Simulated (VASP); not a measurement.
# Tetragonal BaTiO₃: the band gap of an r²SCAN hybrid with dielectric-dependent exact exchange, estimated from a PBE hybrid

Tetragonal barium titanate, the ferroelectric phase stable at room temperature, is used in capacitors and electro-optic devices. Its band gap limits the wavelengths it transmits and enters the barriers that hold back leakage current. Semilocal density functionals make such gaps too small, and mixing in exact exchange widens them. If a PBE hybrid has already been computed, what gap would a hybrid built on r²SCAN give, and how near to a measured gap should it lie?

## Why the share is 1/ε∞

In the static COHSEX form of the GW self-energy, the exchange term contains the screened interaction $W$ in place of the bare Coulomb interaction $v$:

$$\Sigma_{SEX}(\mathbf r,\mathbf r')=-\sum_{v}^{occ}\varphi_v(\mathbf r)\,\varphi_v^*(\mathbf r')\,W(\mathbf r,\mathbf r').$$

At long range $W\to v/\varepsilon_\infty$, so this term becomes $1/\varepsilon_\infty$ times bare exchange. A global hybrid with the share $\alpha=1/\varepsilon_\infty$ copies that limit. The first approximation is to use the same share at short range, where screening is incomplete, and to let semilocal exchange and correlation stand for the rest.

Only the electronic dielectric constant belongs here. The far larger static constant of BaTiO₃ comes from the soft polar mode of the lattice.

## Two lines with a common end

The second approximation keeps the orbitals fixed as $\alpha$ changes. The gap is then a difference of expectation values between the conduction and valence edges:

$$E(\alpha)=T+(1-\alpha)X+\alpha F+C.$$

Here $T$ collects the kinetic, ionic and Hartree parts, $X$ is semilocal exchange, $F$ exact exchange and $C$ correlation. The gap is linear in $\alpha$; relaxation of the orbitals would bend the line.

At $\alpha=1$ the term $X$ is gone. If PBE and r²SCAN are also given the same orbitals, their end points differ only by $\Delta C=C_r-C_{PBE}$. Neglecting $\Delta C$ is the third approximation. Both lines then end at one gap $E_1$, and

$$E_r(\alpha)=E_r+\alpha\,(E_1-E_r),\qquad E_1=E_{PBE}+S_{PBE}.$$

Because r²SCAN starts from a larger gap, its line must be less steep than PBE's.

| quantity | symbol | value | unit | origin |
| --- | --- | --- | --- | --- |
| k-point mesh of the calculation | $\mathbf{k}$ | 4×4×4 | – | setting of the run |
| k meshes: PBE, r²SCAN, PBE hybrid | $\mathbf{k}'$ | 4×4×4; 4×4×4; 4×4×4 | – | settings of the runs |
| band edges (indirect gap): valence top, conduction bottom (fractional k) | $\mathbf{k}_v, \mathbf{k}_c$ | (0.5, 0.5, 0.5), (0, 0, 0) | – | computed [1] |
| PBE gap | $E_{PBE}$ | 1.790 | eV | computed [1] |
| share of exact exchange in the PBE hybrid | $\alpha_P$ | 0.162 | – | setting of the run |
| gap of that hybrid | $E_{PBE}(\alpha_P)$ | 3.170 | eV | computed [2] |
| r²SCAN gap (generalised Kohn-Sham) | $E_{r}$ | 2.188 | eV | computed [3] |
| share in the r²SCAN hybrid, set to 1/ε∞ of a field-response run | $\alpha$ | 0.162 | – | setting of the run |
| measured electronic dielectric constant, as context (high-frequency dielectric constant from IR ellipsometry) | $\varepsilon_\infty^{exp}$ | 5.3 | – | measured [4] |

[1] Computed: VASP 6.6.1, plane waves and PAW, Kohn-Sham DFT, PBE.

[2] Computed: VASP 6.6.1, plane waves and PAW, Kohn-Sham DFT, PBE-EpsX.

[3] Computed: VASP 6.6.1, plane waves and PAW, Kohn-Sham DFT, r2SCAN.

[4] Measured: "Optical probe of ferroelectric order in bulk and thin film perovskite titanates" (2013, arXiv:1309.1245); ellipsometry; commercial single crystal; Tensor component or domain orientation not stated for the tetragonal crystal; temperature and photon energy of evaluation not stated.

## The numbers

The share corresponds to a dielectric constant of

$$\varepsilon_\infty=\frac{1}{\alpha}=\frac{1}{0.162}=6.17.$$

The two computed PBE points give the slope, in eV per unit share:

$$S_{PBE}=\frac{E_{PBE}(\alpha_P)-E_{PBE}}{\alpha_P}=\frac{3.170-1.790}{0.162}=8.519\ \text{eV}.$$

Extended to full exact exchange, the line reaches

$$E_1=1.790+8.519=10.31\ \text{eV}.$$

This is the end of a straight line, and serves only to fix the slope for r²SCAN:

$$S_r=E_1-E_r=10.31-2.188=8.122\ \text{eV}.$$

The predicted gap is therefore

$$E_r(\alpha)=2.188+0.162\times8.122=3.504\ \text{eV}.$$

Using PBE's slope unchanged gives instead

$$E_r'(\alpha)=2.188+0.162\times8.519=3.568\ \text{eV}.$$

The head start of r²SCAN is equivalent to a small share of exact exchange in the PBE hybrid:

$$\alpha_{eq}=\frac{2.188-1.790}{8.519}=0.047.$$

## What the estimate rests on

Both hybrids have the same share, $\alpha_P=\alpha$. Inserting the PBE line into the formula for $E_r(\alpha)$ then gives

$$E_r(\alpha)=E_{PBE}(\alpha)+(1-\alpha)(E_r-E_{PBE}).$$

The prediction is thus the computed PBE-hybrid gap plus most of the r²SCAN head start: 0.334 eV of the original 0.398 eV survives. Any bending common to the two lines is already contained in the PBE-hybrid gap and cancels.

The neglected correlation difference would add $\alpha\,\Delta C$. If the head start came wholly from exchange, this term would vanish and the first prediction would hold. If it came wholly from correlation, none of it would be lost on mixing, and PBE's slope would be right. The two cases differ by only 0.064 eV.

The orbitals also differ between the functionals, which can shift the end point of the r²SCAN line. I take 0.5 eV as a rough allowance for the combined error in that end point. Multiplied by the share, it changes the predicted gap by about 0.08 eV.

## How near to a measured gap?

Here the share itself is in doubt. Infrared ellipsometry on a single crystal gives $\varepsilon_\infty^{exp}=5.3$, below the value behind the share used here. Adopting it would raise $\alpha$ by about 0.03 and, with a slope near 8 eV, the gap by about 0.2 eV.

The computed gap also belongs to a static lattice. Thermal vibrations usually narrow a gap, while local off-centre displacements of titanium tend to widen it in this material. Moreover, PBE places the valence top at the zone corner $(0.5,0.5,0.5)$ and the conduction bottom at $\Gamma$. The gap is indirect, so absorption begins weakly and the optical value depends on how the edge is read. A distance of a few tenths of an electronvolt from measurement, in either direction, is a reasonable expectation.

## Committed values

For the self-consistent r²SCAN hybrid at $\alpha=0.162$:

- **Predicted gap, with the common end point: $3.50\pm0.1$ eV.** The error bar covers the correlation difference and the different orbitals.
- **Gap with PBE's slope: $3.57\pm0.1$ eV.** The same causes set the error bar, but this value is more likely to be too high, because it keeps the whole head start.

The first is my preferred estimate. Both error bars refer to the hybrid calculation at this fixed share, not to the measured gap.

## Both bars held, but my preference was not borne out

| quantity | by hand | reference | unit | hand value less reference |
| --- | --- | --- | --- | --- |
| predicted gap, against the self-consistent r²SCAN hybrid | 3.504 | 3.535 (a) | eV | −0.031 (−0.9 %) |
| with PBE's slope, same reference | 3.568 | 3.535 (a) | eV | +0.033 (+0.9 %) |

(a) Full calculation: VASP 6.6.1, plane waves and PAW, Kohn-Sham DFT, r2SCAN-EpsX.

Both estimates fall within their bars of 0.1 eV, which were about three times as wide as the misses. The self-consistent hybrid lies almost midway between the two, so it gives no support to my preference for the common end point.

Most of the agreement was built in, because the PBE-hybrid gap was an input. The real test is how much of r²SCAN's head start of 0.398 eV survives the mixing. The common end point predicted 0.334 eV, PBE's slope all of it, and the full calculation keeps $3.535-3.170\approx0.37$ eV.

The r²SCAN line must therefore aim at an end point higher than PBE's by about $0.031/0.162\approx0.2$ eV. A correlation difference of that size would account for the miss, and would mean that about half of the head start comes from correlation. That reading is a conjecture, since it assumes equal orbitals, and a different relaxation of the orbitals in the two hybrids can also shift the gap. The k mesh is an unlikely cause: unscreened exchange converges slowly with it, but both hybrids use the same mesh and share most of that error.

An end-point error enters multiplied by $\alpha$. The shortcut is therefore safe here, and becomes less so in weakly screening materials, where the share is large.

## The distance to measurement

The agreement tests the shortcut, not the hybrid. For the distance to a measured gap, the answer remains the expectation of a few tenths of an electronvolt. Two contributions have to be added to those named above. Exciton binding lowers an optical gap. The error of the k mesh, which the two hybrids largely share, does not cancel against a measurement.

The next calculation should determine the share self-consistently, with $\varepsilon_\infty$ computed from the hybrid itself. A semilocal gap that is too small makes $\varepsilon_\infty$ too large and $\alpha$ too small, so the new share would be larger and the gap would rise, by roughly 0.2 eV if $\varepsilon_\infty$ fell to the measured 5.3. The effects of lattice vibrations and local displacements would then have to be added before this static gap is compared with an optical one.

Measured cost of this study's runs, whether or not they are used above (VASP, SCF and bands, BaTiO3, 5 atoms, cutoff 520 eV), all on 8 MPI ranks of Intel Xeon 6975P-C (Granite Rapids), shared host:

| level | k-mesh | runs | wall time |
| --- | --- | --- | --- |
| PBE | 4×4×4 | 1 | 16 s |
| r2SCAN | 4×4×4 | 1 | 51 s |
| – | 4×4×4 | 2 | 4.6 to 5 min each |
| PBE, spin-orbit | 5×5×5 | 1 | 61 s |

[Starting structures of one or more of these runs were taken from the Crystallography Open Database.]
